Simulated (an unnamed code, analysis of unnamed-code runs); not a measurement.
## Formation energy and levels of the substitutional impurity C_As in AlAs (F-43m)

Aim: at which Fermi levels does C_As in AlAs (F-43m) change its charge? The model is a cell of 64 host atoms with 1 As taken out and 1 C put in.

Program: the unnamed code. Level of theory: place-levels on PBE runs: charge-transition levels and formation energies with image-charge correction and potential alignment at the atomic sites. Results are calculated unless marked as measured.

## 1. Set-up

The cell holds 64 atoms: 32 Al, 31 As and 1 C. Its edges and angles: a = 11.456 Å, b = 11.456 Å, c = 11.456 Å, α = 90.0°, β = 90.0°, γ = 90.0°. It derives from AlAs (space group F-43m). Nearest the centre at fractional (0.375, 0.375, 0.375): C8 at 0.00 Å, Al12 at 2.48 Å, Al19 at 2.48 Å, Al34 at 2.48 Å, Al57 at 2.48 Å, As7 at 4.05 Å, As6 at 4.05 Å, As5 at 4.05 Å.

Screening for the image-charge correction: ε∞ = 9.50, ε0 = 11.56, from a response run on this crystal (DFPT, PBE) at that run's own cell.

The cell's shortest repeat is 11.5 Å.

## 2. Charge states

Levels follow from differences of total energies between charge states, each relaxed by itself.

Random displacements of about 0.05 Å break the site symmetry at the start, so that the relaxation can reach a distorted minimum if there is one. Forces are taken at the zone centre alone. The cell holds 1 electron more than the neutral one, with a uniform background that keeps it neutral on the whole.

The sampling was tested on the host first: at the k-points planned (1x1x1 Gamma-centred) its energy lies 0.061 eV an atom from the dense-mesh value, so the final energies take a denser sampling.

One of the inputs; charge, spin and start change from state to state.

The input, qm1.relax_smeared/input.yaml:

```yaml
crystal:
  lattice:
    - [11.45576723, 0.0, 0.0]
    - [0.0, 0.0, -11.45576723]
    - [0.0, 11.45576723, 0.0]
  atoms:
    - { symbol: Al, position: [0.0, 0.0, 0.0] }
    - { symbol: Al, position: [0.0, 0.25, 0.25] }
[... 1 atom line left out ...]
    - { symbol: Al, position: [0.25, 0.25, 0.0] }
    - { symbol: As, position: [0.125, 0.125, 0.375] }
    - { symbol: As, position: [0.125, 0.375, 0.125] }
    - { symbol: As, position: [0.375, 0.125, 0.125] }
    - { symbol: C, position: [0.375, 0.375, 0.375] }
[... 3 atom lines left out ...]
    - { symbol: Al, position: [0.25, 0.25, 0.5] }
[... 1 atom line left out ...]
    - { symbol: As, position: [0.125, 0.375, 0.625] }
    - { symbol: As, position: [0.375, 0.125, 0.625] }
[... 3 atom lines left out ...]
    - { symbol: Al, position: [0.25, 0.5, 0.25] }
[... 1 atom line left out ...]
    - { symbol: As, position: [0.125, 0.625, 0.375] }
[... 1 atom line left out ...]
    - { symbol: As, position: [0.375, 0.625, 0.125] }
[... 7 atom lines left out ...]
    - { symbol: As, position: [0.375, 0.625, 0.625] }
[... 2 atom lines left out ...]
    - { symbol: Al, position: [0.5, 0.25, 0.25] }
[... 2 atom lines left out ...]
    - { symbol: As, position: [0.625, 0.125, 0.375] }
    - { symbol: As, position: [0.625, 0.375, 0.125] }
[... 3 atom lines left out ...]
    - { symbol: Al, position: [0.5, 0.25, 0.75] }
[... 3 atom lines left out ...]
    - { symbol: As, position: [0.625, 0.375, 0.625] }
[... 6 atom lines left out ...]
    - { symbol: As, position: [0.625, 0.625, 0.375] }
[... 3 atom lines left out ...]
    - { symbol: Al, position: [0.5, 0.5, 0.5] }
[... 6 atom lines left out ...]
    - { symbol: As, position: [0.875, 0.875, 0.875] }
  host:
    repeats: [2, 2, 2]
    atoms:
      - { symbol: Al, position: [0.0, 0.0, 0.0] }
      - { symbol: Al, position: [0.0, 0.5, 0.5] }
      # ... 6 more atoms of the perfect host
total_charge: -1
basis:
  ecutwfc: 420
  xc_grid: 2
hamiltonian:
  xc: pbe
kpoints:
  mp_grid: { grid: [1, 1, 1] }
scf:
  occupations: { method: fermi_dirac, width: 0.01 }
  max_iter: 60
output:
  forces: true
  charged_corrections:
    epsilon: 9.5
    static_epsilon: 11.56
    defect_position: [0.375, 0.375, 0.375]
relax:
  f_tol: 0.01
  max_steps: 80
  random_displacement: { amplitude: 0.05, seed: 2226 }
checkpoint:
  write: "../qm1.relax_smeared.run"
  compress: false
  write_wavefunctions: true
  write_every: 100000
```

Started as:

```sh
dft run input.yaml --threads 8 --pin off --max-ram 14131MiB --backend cpu --events-out ev --progress --plain --runs-dir out
```

The relaxed structure is kept and the sampling changed to a 2×2×2 shifted mesh.

The run of this state that the levels use, under PBE:

The input, qm1.point/input.yaml:

```yaml
crystal:
  checkpoint: "../qm1.relax_smeared.run"
  host: checkpoint
total_charge: -1
basis:
  ecutwfc: 420
  xc_grid: 2
hamiltonian:
  xc: pbe
kpoints:
  mp_grid: { grid: [2, 2, 2], shift: [0.5, 0.5, 0.5] }
scf:
  occupations: { method: fermi_dirac, width: 0.01 }
  max_iter: 60
output:
  forces: true
  eigenvalues: true
  charged_corrections:
    epsilon: 9.5
    static_epsilon: 11.56
    defect_position: [0.375, 0.375, 0.375]
  eigenstates: { localisation: true }
  populations: true
  band_densities: [{ bands: [v1, v1] }, { bands: [c1, c1] }]
  write_density: true
  write_potential: true
  volumetric_format: npy
checkpoint:
  read: "../qm1.relax_smeared.run"
  write: "../qm1.point.run"
  compress: false
  write_wavefunctions: false
  write_every: 100000
```

Relaxations under PBE at the zone centre alone; times on 8 threads of Arm Neoverse N1, shared host:

```csv
charge,moment (μB),occupations,outcome,steps,largest displacement against the far atoms (Å),time
0,1,fermi-dirac,converged,9,0.44,3.2 min
−1,0,fermi-dirac,converged,6,0.44,62 s
```

Single points under PBE at a 2×2×2 shifted mesh; times on 8 threads of Arm Neoverse N1, shared host:

```csv
charge,moment (μB),occupations,outcome,time
0,1,fermi-dirac,converged,5.4 min
−1,0,fermi-dirac,converged,2.6 min
```

Distances (Å) from C8 to the nearest atoms after relaxation with PBE:

```csv
charge,moment (μB),1.,2.,3.,4.,5.,6.
−1,0,Al 2.04,Al 2.04,Al 2.04,Al 2.04,As 3.95,As 3.95
0,1,Al 2.04,Al 2.04,Al 2.04,Al 2.04,As 3.95,As 3.95
```

## 3. Placing the levels, PBE

A charged cell interacts with its images and the background, and its potential has another zero than the host's. place-levels removes the first by a point-charge model, screened by the static dielectric constant since the ions have relaxed around the charge, and the second by comparing potentials at atoms far from the defect.

The host is a run of the defect-free crystal in the same cutoffs, grids and k-points, so that basis and sampling errors cancel in part in the differences. The host is run in a cell of 8 atoms on a matching mesh. Its band edges are searched through the zone by a band path, so the gap is smaller than, or equal to, that on the mesh. Chemical potentials are energies per atom of As (grey arsenic (A7)) and C (diamond), run with the same functional and cutoff. Carbon is taken as diamond, which semilocal functionals can put about 0.1 eV an atom over graphite.

The input, levels.point.yaml:

```yaml
host:
  run: host.point.run
states: [q0_M1.point.run, qm1.point.run]
geometry_from:
  q0_M1.point.run: q0_M1.relax_smeared.run
  qm1.point.run: qm1.relax_smeared.run
chemical_potentials:
  As:
    energy: -4856.136955
    dataset: <sha256 of the dataset>
  C:
    energy: -250.807873
    dataset: <sha256 of the dataset>
epsilon: 9.5
static_epsilon: 11.56
vertical:
  - { from: qm1.point.run, to: qm1.point_neutral.run }
```

Started as:

```sh
dft place-levels levels.point.yaml -- --threads 8 --pin off --max-ram 14131MiB
```

Numbers of over 12 decimals in the logs are rounded to 6 here.

The program printed:

```text
[... repeated set-up lines and file paths are left out, and long positions are rounded to six places ...]
(0/-1) 0.052 eV above the valence edge, 1.452 eV under the conduction edge
formation energy of charge 0: +2.428 eV with the Fermi level at the valence edge
formation energy of charge -1: +2.480 eV with the Fermi level at the valence edge
vertical -1 to 0: no energy, since no alignment is typed
  the change from vertical[0].from (qm1.point.run) to vertical[0].to (qm1.point_neutral.run): by its potential at epsilon 9.5 it stands at 0.375 0.375 0.375, with an rms radius of about 8.9 Å (5.1 5.1 5.1 Å across the planes of the cell's vectors); [...]
  edges by pbe, gap 1.504 eV; the host is sampled to repeats of 32.40 Å
  the defect's cells are sampled to repeats of 32.40 Å, like sampling
  charge 0: +0.000 eV for its dipole among its images, +0.000 omitted
  states[0] (q0_M1.point.run): levels filled in part (TS 0.009 eV): its energy is of no whole electron's
  charge -1: -168013.8780 eV with its correction of +0.285 eV, at epsilon 11.56, aligned at sites: -0.1310 eV, mean over 35 atomic sites at or beyond 5.73 Å from the defect at [0.3750, 0.3750, 0.3750], with +0.000000 for the charge's moments and without [...]
  of states[1] (qm1.point.run): how wide its charge is, is not read beside other atoms or cores, and a band state would take no correction. [...]
  of vertical[0].from (qm1.point.run): it parts from the run at its places by a charge that spreads by about 5.1 Å along one vector (2 Å or more is wide), by its potential at epsilon 9.5, taken for that of held ions (one typed too small widens it), where the [...]
  vertical[0].to (qm1.point_neutral.run): levels filled in part (TS 0.014 eV): its energy is of no whole electron's
```

Run time: 0.38 s. Hardware: 8 threads of Arm Neoverse N1, shared host.

Levels between the charges placed, in eV above the valence top:

```csv
,gap (eV),(0/−1)
PBE,1.50,0.05
```

Corrections by state:

```csv
charge,moment (μB),image terms and alignment (eV),band filling (eV),ε used,"over the lowest of its charge, as the program ranks them, band filling apart (eV)"
0,1.0,0.000,-,-,0.000
−1,0.0,0.285,-,11.56,0.000
```

The charged structures listed were also run neutral, and place-levels reads from each pair, by the potential or the spins, how wide the charge is by which they differ; that can be the carrier of either run.

```csv
charge,rms radius (Å),spread where it is widest against the cell (Å),wide from (Å),reading
−1,8.9,5.12,1.98,wide
```

The neutral runs of these pairs need not share the spin of the lowest neutral state, and very wide values only mean spread over the cell.

From the program's caveats on the states, each cut to its opening words:

- charge −1: how wide its charge is, is not read beside other atoms or cores, and a band state would take no correction

The host's formation energy from the elements is -0.485 eV per atom; it sets how far the chemical potentials can move.

Limit set by the element alone; other compounds of these elements are not counted. Chemical potentials from the elements' reference states: Al 0.00 eV, As -0.97 eV, C 0.00 eV. Formation energy by charge state (Al-rich; gap 1.50 eV):

```csv
charge,at valence top (eV),at conduction bottom (eV),correction included (eV)
0,1.46,1.46,0.00
−1,1.51,0.01,0.29
```

```
Fermi level (eV)  lowest formation energy (eV)
            0.00                          1.46
            0.14                          1.37
            0.27                          1.24
            0.41                          1.10
            0.55                          0.96
            0.68                          0.83
            0.82                          0.69
            0.96                          0.55
            1.09                          0.42
            1.23                          0.28
            1.37                          0.14
            1.50                          0.01
```

Limit set by the element alone; other compounds of these elements are not counted. Chemical potentials from the elements' reference states: As 0.00 eV, Al -0.97 eV, C 0.00 eV. Formation energies (As-rich), with the Fermi level at the valence top and at the conduction bottom (gap 1.50 eV):

```csv
charge,at valence top (eV),at conduction bottom (eV),correction included (eV)
0,2.43,2.43,0.00
−1,2.48,0.98,0.29
```

```
Fermi level (eV)  lowest formation energy (eV)
            0.00                          2.43
            0.14                          2.34
            0.27                          2.21
            0.41                          2.07
            0.55                          1.93
            0.68                          1.80
            0.82                          1.66
            0.96                          1.52
            1.09                          1.39
            1.23                          1.25
            1.37                          1.11
            1.50                          0.98
```

## 4. A changed set-up

A choice is tested by changing it alone.

levels.try0.yaml is levels.point.yaml with these lines changed:

```diff
-epsilon: 9.5
-static_epsilon: 11.56
+epsilon: 12.64
+static_epsilon: 15.37
```

Started as:

```sh
dft place-levels levels.try0.yaml -- --threads 8 --pin off --max-ram 14131MiB
```

The program printed:

```text
(0/-1) 0.027 eV above the valence edge, 1.476 eV under the conduction edge
formation energy of charge 0: +2.428 eV with the Fermi level at the valence edge
formation energy of charge -1: +2.456 eV with the Fermi level at the valence edge
vertical -1 to 0: no energy, since no alignment is typed
  edges by pbe, gap 1.504 eV; the host is sampled to repeats of 32.40 Å
[... the lines on each state left out ...]
```

Wall time 0.35 s (8 threads of Arm Neoverse N1, shared host).

The change: dielectric constants a third too high.

Levels in eV above the valence top; the changed ones are not the defect's:

```csv
,gap (eV),(0/−1)
changed,1.50,0.03
as set up,1.50,0.05
```

The largest shift is 0.02 eV.

## 5. What came out

```yaml
gap_of_the_host: 1.50 eV (PBE)
level_0_minus_1: 0.05 eV above the valence top
lowest_of_the_charges_placed_just_above_the_valence_top_0p02_ev: 0
lowest_of_the_charges_placed_just_below_the_conduction_bottom_0p02_ev: −1
lowest_formation_energy_at_mid_gap_of_the_charges_run_al_rich: 0.76 eV
lowest_formation_energy_at_mid_gap_of_the_charges_run_as_rich: 1.73 eV
```

In words: Of the charges placed (−1 and 0), the lowest changes at 0.05 eV (0/−1) above the valence top, in a gap of 1.50 eV. (0/−1) lies nearer to a band edge than the share of the finite-size correction in it (0.29 eV), and that correction holds for a localised charge alone. (0/−1) lies 0.05 eV from a band edge, less than the doubt on such levels. Charges above 0 and below −1 were not placed, so these runs say nothing of levels that involve them. States placed: 0 at 1 μB; −1 at 0 μB. Other spin states or structures, where not listed, weren't placed. C is taken at its element; compounds, which aren't counted here, bound the chemical potentials and would shift these formation energies. Keep in mind: PBE makes the gap too small and tends to spread out bound carriers.

[Logs are printed without paths, hosts, clocks, repeated set-up lines and the standing remarks that a program may print on its own settings, such as how far it seeks lower states.]

[Hosts, paths, dates, database ids (printed as entryN), source tags and the programs' standing remarks are cut or masked in the printed files.]

[Where a table of states has a column of steps, it counts the stored structures, which are thinned; the runs took as many ionic steps or more.]

[A defect's name tells the site on which it was built; relaxed atoms can leave that site.]

[For some hosts the program warned that the k-mesh of the response run may be too coarse for force constants and the static dielectric constant; such warnings are not shown here.]
